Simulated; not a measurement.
# BaZrO3: what the settings do to the optical spectrum

How far do the settings move the optical read-outs of BaZrO3?

Calculated with an electronic-structure code; DFT, PBEsol, plane-wave PAW, default files, scalar-relativistic, independent-particle optical response without local fields.

**1. The starting structure**

It takes space group Pm-3m (No. 221, cubic). The conventional cell has a = 4.191 Å, b = 4.191 Å, c = 4.191 Å, α = 90.00°, β = 90.00°, γ = 90.00°. Ba has 12 O at 2.96 Å nearest. Nearest to Zr lie 6 O at 2.10 Å. Nearest to O lie 2 Zr at 2.10 Å and 4 Ba at 2.96 Å. Farther neighbours and most contacts between anions are not listed.

**2. Spectrum**

With the density converged, the vertical transitions are summed over the zone.

Contents of input.yaml:

```yaml
crystal:
  lattice:
    - [4.19134, 0.0, 0.0]
    - [0.0, 4.19134, 0.0]
    - [0.0, 0.0, 4.19134]
  atoms:
    - { symbol: Ba, position: [0.0, 0.0, 0.0] }
    - { symbol: Zr, position: [0.5, 0.5, 0.5] }
    - { symbol: O, position: [0.5, 0.5, 0.0] }
    - { symbol: O, position: [0.5, 0.0, 0.5] }
    - { symbol: O, position: [0.0, 0.5, 0.5] }
kpoints:
  mp_grid: { grid: [6, 6, 6] }
scf:
  occupations: { method: fixed }
hamiltonian:
  xc: pbesol
  pseudopotentials: { kind: paw }
output:
  optics:
    e_range: [0, 14]
    de: 0.05
    sigma: 0.1
    nscf_kmesh: { grid: [6, 6, 6] }
    bands: { spectra_wanted_up_to: 14 }
```

Command:

```sh
> dft run input.yaml --threads 4 --pin off --max-ram 8192MiB --backend cpu --events-out ev --progress --plain --runs-dir out
```

Numbers of over 12 decimals in the logs are rounded to 6 here.

What it wrote:

```text
[...]
Crystal: 5 atoms, lattice volume = 73.631 Å³
Basis set: ecut = 420 eV, 1419 PW (Γ)
Bands: 25, of which v1, the nominal top of the filled ones, is band 20 counted from 1 (19 counted from 0)
[...]
Space group: Pm-3m (ITA 221), of the structure as read, at distance tolerance 4.2e-5 Å
k-points: 20 of 216
[...]
preconditioner: auto → Resta (q_TF=auto, 2.464 Å⁻¹)  ε∞=3.8  [insulator: Δε(μ)=2.919 eV  Ē_g=15.979 eV  n_scr=18 (ndim 8)  ℏωp=26.7 eV  f_vac=0.000  ε∞_Penn≈3.8]
[...]
SCF 1 converged in 9 iterations: F = -11682.990652 eV  dr2 = 1.59e-13
[...]
SCF converged after 9 iterations
Free energy (F): -11682.990652 eV
[...]
Fermi energy:    9.673122 eV
[...]
(head of the table of spectra)
# eps_inf(xx yy zz) = 5.090236 5.090236 5.090236
# eps_inf_bands = all
# eps_inf_summed_bands(xx yy zz) = 4.944026 4.944026 4.944026
# eps_inf_completed(xx yy zz) = 5.090236 5.090236 5.090236
# k_sum = mesh_cells
# eps2_relative_error = 0.0021
# eps_inf_relative_error = 0.0040
# f_sum_n_eff(xx yy zz) = 26.035718 26.035718 26.035718 of n_electrons = 40.000000
# f_sum_n_eff_momentum_only(xx yy zz) = 24.580214 24.580214 24.580214
# n_bands = 47
# n_bands_set_by = photon_energy
# valid_up_to_ev = 17.234714
# evaluated_top_ev = 69.050000
# all_electron_strengths = true
# band_completion = completed
# lanczos_steps = 12
# wanted_up_to_ev = 14.000000
# change_inside_cells = 0.0026 (estimated)
```

Elapsed: 24 s, on 4 threads of AMD EPYC (Zen 3), shared host; peak memory 0.82 GiB.

Numbers from this step:

| Quantity | Value |
| --- | --- |
| electronic dielectric constant ε∞, mean over x, y and z (by symmetry where fewer were run) | 5.090 |
| absorption onset, first axis (α over 10⁴ cm⁻¹, or the direct gap if that lies higher) | 3.408 eV |
| main peak of Im epsilon, first axis | 6.241 eV |
| photocurrent from vertical transitions in a film 500 nm thick on a perfect mirror (two passes), AM1.5G, no front reflection, all carriers collected | 0.5846 mA/cm² |
| least direct gap on the mesh | 3.351 eV |
| bands summed | 47 |
| spectra valid up to | 17.23 eV |
| program's estimate of the k-sum error in Im epsilon | 0.21 % |
| electrons in the f-sum | 26.04 |

The Im ε, any direction has structure finer than the step of the table below, so its rows give means over 0.5 eV, whole bins alone (the curve runs from 0 to 14 eV). Peaks (eV: height): 6.25: 9.68, 7.95: 7.69, 9.40: 7.15.

Table of Im ε, any direction by photon energy; means over each step:

```
photon energy (eV)  Im ε, any direction
               3.0               5.8e-4
               3.5                0.287
               4.0                 1.13
               4.5                 2.54
               5.0                 3.79
               5.5                 5.10
               6.0                 7.30
               6.5                 6.43
               7.0                 2.91
               7.5                 4.06
               8.0                 6.95
               8.5                 4.61
               9.0                 5.00
               9.5                 6.84
              10.0                 5.64
              10.5                 4.04
              11.0                 2.69
              11.5                 2.11
              12.0                 1.33
              12.5                 1.20
              13.0                0.986
              13.5                0.896
```

**3. Scissors of 0.4 eV**

A scissors shift moves all empty bands up rigidly, as a cheap stand-in for the quasiparticle correction.

input.yaml, as its differences from that of step 2:

```diff
@@ -23,2 +23,3 @@
     sigma: 0.1
+    scissors: 0.4
     nscf_kmesh: { grid: [6, 6, 6] }
```

What it wrote:

```text
[...]
Crystal: 5 atoms, lattice volume = 73.631 Å³
Basis set: ecut = 420 eV, 1419 PW (Γ)
Bands: 25, of which v1, the nominal top of the filled ones, is band 20 counted from 1 (19 counted from 0)
[...]
k-points: 20 of 216
[...]
SCF 1 converged in 9 iterations: F = -11682.990652 eV  dr2 = 1.59e-13
[...]
SCF converged after 9 iterations
Free energy (F): -11682.990652 eV
[...]
Fermi energy:    9.673122 eV
[...]
(head of the table of spectra)
# eps_inf(xx yy zz) = 4.893942 4.893942 4.893942
# eps_inf_bands = all
# eps_inf_summed_bands(xx yy zz) = 4.732760 4.732760 4.732760
# eps_inf_completed(xx yy zz) = 4.893942 4.893942 4.893942
# k_sum = mesh_cells
# eps2_relative_error = 0.0022
# eps_inf_relative_error = 0.0040
# f_sum_n_eff(xx yy zz) = 25.536882 25.536882 25.536882 of n_electrons = 40.000000
# f_sum_n_eff_momentum_only(xx yy zz) = 24.160843 24.160843 24.160843
# n_bands = 46
# n_bands_set_by = photon_energy
# valid_up_to_ev = 17.424667
# evaluated_top_ev = 68.600000
# all_electron_strengths = true
# band_completion = completed
# lanczos_steps = 12
# wanted_up_to_ev = 14.000000
# change_inside_cells = 0.0022 (estimated)
```

It took 24 s on 4 threads; peak memory 0.8 GiB.

This step gave:

```
electronic dielectric constant ε∞, mean over x, y and z (by symmetry where fewer were run) : 4.894
absorption onset, first axis (α over 10⁴ cm⁻¹, or the direct gap if that lies higher)      : 3.796 eV
main peak of Im epsilon, first axis                                                        : 6.641 eV
least direct gap on the mesh                                                               : 3.751 eV
bands summed                                                                               : 46
spectra valid up to                                                                        : 17.42 eV
program's estimate of the k-sum error in Im epsilon                                        : 0.22 %
electrons in the f-sum                                                                     : 25.54
```

The runs together. The Im ε by photon energy; read off at these points:

```
photon energy (eV)  base run  scissors of 0.4 eV
             3.000         0                   0
             3.250   0.00809                   0
             3.500     0.285              1.4e-5
             3.750     0.633              0.0737
             4.000      1.17               0.417
             4.250      1.76               0.832
             4.500      2.56                1.25
             4.750      3.21                2.15
             5.000      3.79                2.81
             5.250      4.39                3.46
             5.500      5.22                4.02
             5.750      5.62                4.73
             6.000      6.86                5.33
             6.250      9.68                5.86
             6.500      6.27                8.35
             6.650      4.24                9.68
             6.750      3.45                8.74
             7.000      2.76                4.85
             7.250      2.88                3.06
             7.500      3.83                2.77
             7.750      6.10                3.13
             7.950      7.69                4.15
             8.000      7.68                4.54
             8.250      5.47                7.00
             8.350      4.57                7.69
             8.500      4.49                7.12
             8.750      4.44                4.57
             9.000      4.69                4.68
             9.250      6.45                4.41
             9.400      7.15                4.69
             9.500      6.94                5.35
             9.750      6.36                7.10
            10.000      5.52                6.82
            10.250      4.98                6.02
            10.500      4.09                5.47
            10.750      3.13                4.62
            11.000      2.60                3.59
            11.250      2.45                2.90
            11.500      2.14                2.52
            11.750      1.75                2.33
            12.000      1.26                1.93
            12.250      1.14                1.55
            12.500      1.24                1.16
            12.750      1.08                1.19
            13.000      1.04                1.26
            13.250     0.735                1.07
            13.500     0.921               0.964
            13.750      1.01               0.755
            14.000      1.06                1.01
```

ε∞ goes from 5.09 to 4.89, the least direct gap goes from 3.35 to 3.75 eV, the onset goes from 3.41 to 3.80 eV and the main peak goes from 6.24 to 6.64 eV, at about the same cost.

**4. Scissors of 0.8 eV**

The gap is opened by hand; the transitions move up and the static response falls.

input.yaml, as its differences from that of step 3:

```diff
@@ -23,3 +23,3 @@
     sigma: 0.1
-    scissors: 0.4
+    scissors: 0.8
     nscf_kmesh: { grid: [6, 6, 6] }
```

What it wrote:

```text
[...]
Crystal: 5 atoms, lattice volume = 73.631 Å³
Basis set: ecut = 420 eV, 1419 PW (Γ)
Bands: 25, of which v1, the nominal top of the filled ones, is band 20 counted from 1 (19 counted from 0)
[...]
k-points: 20 of 216
[...]
SCF 1 converged in 9 iterations: F = -11682.990652 eV  dr2 = 1.59e-13
[...]
SCF converged after 9 iterations
Free energy (F): -11682.990652 eV
[...]
Fermi energy:    9.673122 eV
[...]
(head of the table of spectra)
# eps_inf(xx yy zz) = 4.719053 4.719053 4.719053
# eps_inf_bands = all
# eps_inf_summed_bands(xx yy zz) = 4.537141 4.537141 4.537141
# eps_inf_completed(xx yy zz) = 4.719053 4.719053 4.719053
# k_sum = mesh_cells
# eps2_relative_error = 0.0024
# eps_inf_relative_error = 0.0039
# f_sum_n_eff(xx yy zz) = 24.965321 24.965321 24.965321 of n_electrons = 40.000000
# f_sum_n_eff_momentum_only(xx yy zz) = 23.678446 23.678446 23.678446
# n_bands = 45
# n_bands_set_by = photon_energy
# valid_up_to_ev = 17.324344
# evaluated_top_ev = 68.700000
# all_electron_strengths = true
# band_completion = completed
# lanczos_steps = 13
# wanted_up_to_ev = 14.000000
# change_inside_cells = 0.0023 (estimated)
```

Wall time 24 s (4 threads); peak memory 0.79 GiB; 86 s of CPU time.

This step gave:

| Item | Value |
| --- | --- |
| electronic dielectric constant ε∞, mean over x, y and z (by symmetry where fewer were run) | 4.719 |
| absorption onset, first axis (α over 10⁴ cm⁻¹, or the direct gap if that lies higher) | 4.186 eV |
| main peak of Im epsilon, first axis | 7.041 eV |
| least direct gap on the mesh | 4.151 eV |
| bands summed | 45 |
| spectra valid up to | 17.32 eV |
| program's estimate of the k-sum error in Im epsilon | 0.24 % |
| electrons in the f-sum | 24.97 |

The runs together. Im ε against photon energy; read off at these points:

```
photon energy (eV)  base run  scissors of 0.8 eV
             3.000         0                   0
             3.250   0.00809                   0
             3.500     0.285                   0
             3.750     0.633                   0
             4.000      1.17             0.00151
             4.250      1.76               0.213
             4.500      2.56               0.556
             4.750      3.21                1.08
             5.000      3.79                1.54
             5.250      4.39                2.43
             5.500      5.22                3.07
             5.750      5.62                3.68
             6.000      6.86                4.26
             6.250      9.68                5.10
             6.500      6.27                5.51
             6.750      3.45                6.35
             7.000      2.76                9.55
             7.050      2.75                9.68
             7.250      2.88                7.07
             7.500      3.83                3.78
             7.750      6.10                2.82
             7.950      7.69                2.79
             8.000      7.68                2.82
             8.250      5.47                3.56
             8.500      4.49                5.58
             8.750      4.44                7.69
             9.000      4.69                6.10
             9.250      6.45                4.37
             9.400      7.15                4.69
             9.500      6.94                4.50
             9.750      6.36                4.49
            10.000      5.52                6.07
            10.250      4.98                7.05
            10.500      4.09                6.51
            10.750      3.13                5.61
            11.000      2.60                5.19
            11.250      2.45                4.30
            11.500      2.14                3.24
            11.750      1.75                2.68
            12.000      1.26                2.51
            12.250      1.14                2.24
            12.500      1.24                1.80
            12.750      1.08                1.34
            13.000      1.04                1.13
            13.250     0.735                1.21
            13.500     0.921                1.13
            13.750      1.01                1.06
            14.000      1.06               0.783
```

ε∞ goes from 5.09 to 4.72, the least direct gap goes from 3.35 to 4.15 eV, the onset goes from 3.41 to 4.19 eV and the main peak goes from 6.24 to 7.04 eV, at about the same cost.

**5. Scissors of 1.2 eV**

input.yaml, as its differences from that of step 4:

```diff
@@ -23,3 +23,3 @@
     sigma: 0.1
-    scissors: 0.8
+    scissors: 1.2
     nscf_kmesh: { grid: [6, 6, 6] }
```

What it wrote:

```text
[...]
Crystal: 5 atoms, lattice volume = 73.631 Å³
Basis set: ecut = 420 eV, 1419 PW (Γ)
Bands: 25, of which v1, the nominal top of the filled ones, is band 20 counted from 1 (19 counted from 0)
[...]
k-points: 20 of 216
[...]
SCF 1 converged in 9 iterations: F = -11682.990652 eV  dr2 = 1.59e-13
[...]
SCF converged after 9 iterations
Free energy (F): -11682.990652 eV
[...]
Fermi energy:    9.673122 eV
[...]
(head of the table of spectra)
# eps_inf(xx yy zz) = 4.561446 4.561446 4.561446
# eps_inf_bands = all
# eps_inf_summed_bands(xx yy zz) = 4.357461 4.357461 4.357461
# eps_inf_completed(xx yy zz) = 4.561446 4.561446 4.561446
# k_sum = mesh_cells
# eps2_relative_error = 0.0025
# eps_inf_relative_error = 0.0041
# f_sum_n_eff(xx yy zz) = 24.347143 24.347143 24.347143 of n_electrons = 40.000000
# f_sum_n_eff_momentum_only(xx yy zz) = 23.151877 23.151877 23.151877
# n_bands = 44
# n_bands_set_by = photon_energy
# valid_up_to_ev = 16.714028
# evaluated_top_ev = 69.100000
# all_electron_strengths = true
# band_completion = completed
# lanczos_steps = 14
# wanted_up_to_ev = 14.000000
# change_inside_cells = 0.0027 (estimated)
```

It took 26 s on 4 threads; peak memory 0.79 GiB; 92 s of CPU time.

Numbers from this step:

* electronic dielectric constant ε∞, mean over x, y and z (by symmetry where fewer were run): 4.561
* absorption onset, first axis (α over 10⁴ cm⁻¹, or the direct gap if that lies higher): 4.578 eV
* main peak of Im epsilon, first axis: 7.441 eV
* least direct gap on the mesh: 4.551 eV
* bands summed: 44
* spectra valid up to: 16.71 eV
* program's estimate of the k-sum error in Im epsilon: 0.25 %
* electrons in the f-sum: 24.35

The Im ε has structure finer than the step of the table below, so its rows give means over 0.5 eV, whole bins alone (the curve runs from 0 to 14 eV). Peaks (eV: height): base run 6.25: 9.68, 7.95: 7.69, 9.40: 7.15; scissors of 1.2 eV 7.45: 9.68, 9.15: 7.69, 10.60: 7.15.

The runs together. Table of Im ε by photon energy; means over each step:

```
photon energy (eV)  base run  scissors of 1.2 eV
               3.0    5.8e-4                   0
               3.5     0.287                   0
               4.0      1.13                   0
               4.5      2.54              0.0926
               5.0      3.79               0.764
               5.5      5.10                1.93
               6.0      7.30                3.32
               6.5      6.43                4.59
               7.0      2.91                5.91
               7.5      4.06                8.26
               8.0      6.95                3.53
               8.5      4.61                3.15
               9.0      5.00                6.34
               9.5      6.84                5.41
              10.0      5.64                4.55
              10.5      4.04                6.46
              11.0      2.69                6.17
              11.5      2.11                4.79
              12.0      1.33                3.05
              12.5      1.20                2.37
              13.0     0.986                1.62
              13.5     0.896                1.18
```

ε∞ goes from 5.09 to 4.56, the least direct gap goes from 3.35 to 4.55 eV, the onset goes from 3.41 to 4.58 eV and the main peak goes from 6.24 to 7.44 eV, at about the same cost.

[end of part 1 of 2]

[Logs are printed without paths, hosts, clocks, repeated set-up lines and the standing remarks that a program may print on its own settings, such as how far it seeks lower states.]

[Hosts, paths, dates, database ids (printed as entryN), source tags and the programs' standing remarks are cut or masked in the printed files.]
